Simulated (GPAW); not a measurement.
# A resonance of the Cu K edge of CuAgO2 (Pmmm) against bond length

The cell was scaled uniformly, with the atoms at fixed fractional places, and the Cu K spectrum of atom 3 (4 O at 1.88 Å (square planar, site symmetry mmm) at V × 1) was computed each time (GPAW, LDA, excited-electron core hole (neutral cell), 16-atom cell with 5.6 Å between holes, 3×3×3 k points, dipole transitions, Gaussian full width 1.55 eV up to 4 eV, rising linearly to 3.5 eV at 25 eV). One of the maxima over 12 eV that can be followed through the series is drawn at random; its energy counts from each run's own zero, the lowest empty level, and is refined by a parabola through three grid points.

| volume | nearest distance R (Å) | maximum (eV) |
| --- | --- | --- |
| V × 0.97 | 1.856 | ? |
| V × 1 | 1.875 | 23.61 |
| V × 1.06 | 1.912 | 22.97 |
| V × 1.09 | 1.930 | 22.69 |

Question: A scattering resonance should follow E = a + b/R². Fit this to the given rows and predict the maximum at V × 0.97.

With x = 1/R²: 0.28444, 0.27354 and 0.26846 Å⁻², mean 0.27548; the mean of E is 23.090 eV. Σ(x − x̄)(E − Ē) = 0.0077 and Σ(x − x̄)² = 0.0001333, so b = 57.8 eV Å² and a = 23.090 − 57.8 × 0.27548 = 7.18 eV. The line passes the given rows within 0.01 eV. At R = 1.856 Å, x = 0.29030 and E = 23.95 eV. The run gives 23.94 eV: the extrapolation misses by +0.01 eV, against a total move of 1.25 eV over the series. The offset a shouldn't be read as the rule's energy origin: the zero itself moves with volume. Over so small a range of R any smooth trend fits this form. The hole lies in one spin channel, while the script sums the empty states of both and takes the lower zero; where the two channels are split, this blurs and shifts the curve. The script folds with a Gaussian, whereas the core hole's own line is a Lorentzian, so the onset is too steep and the first peak too high.

Measured cost of this study's runs, whether or not they are used above (GPAW, LDA, spin-polarised, CuAgO2, cutoff 500 eV), all on 2 MPI ranks of Arm Neoverse V1, shared host:

| run | atoms | k-mesh | spectrum's k-mesh | empty bands | core hole | wall time |
| --- | --- | --- | --- | --- | --- | --- |
| SCF | 8 | 4×4×4 | – | – | – | 3.3 min |
| core-level spectrum | 16 | 3×3×3 | 3×3×3 | 124 | XCH | 9.9 min |
| core-level spectrum | 16 | 3×3×3 | 3×3×3 | 121 | XCH | 10 min |
| core-level spectrum | 16 | 3×3×3 | 3×3×3 | 131 | XCH | 10 min |
| core-level spectrum | 16 | 3×3×3 | 3×3×3 | 135 | XCH | 11 min |

[Hosts, paths, dates, database ids (printed as entryN), source tags and the programs' standing remarks are cut or masked in the printed files.]

[Lists of maxima count a maximum above −3 eV only where it reaches 4 % of the highest in the window and stands out from its surroundings by 2 % of it (1.5 % where it reaches 55 %); shoulders and weaker maxima are passed over, and of the rest the first, up to two pre-edge ones and the few strongest are named.]
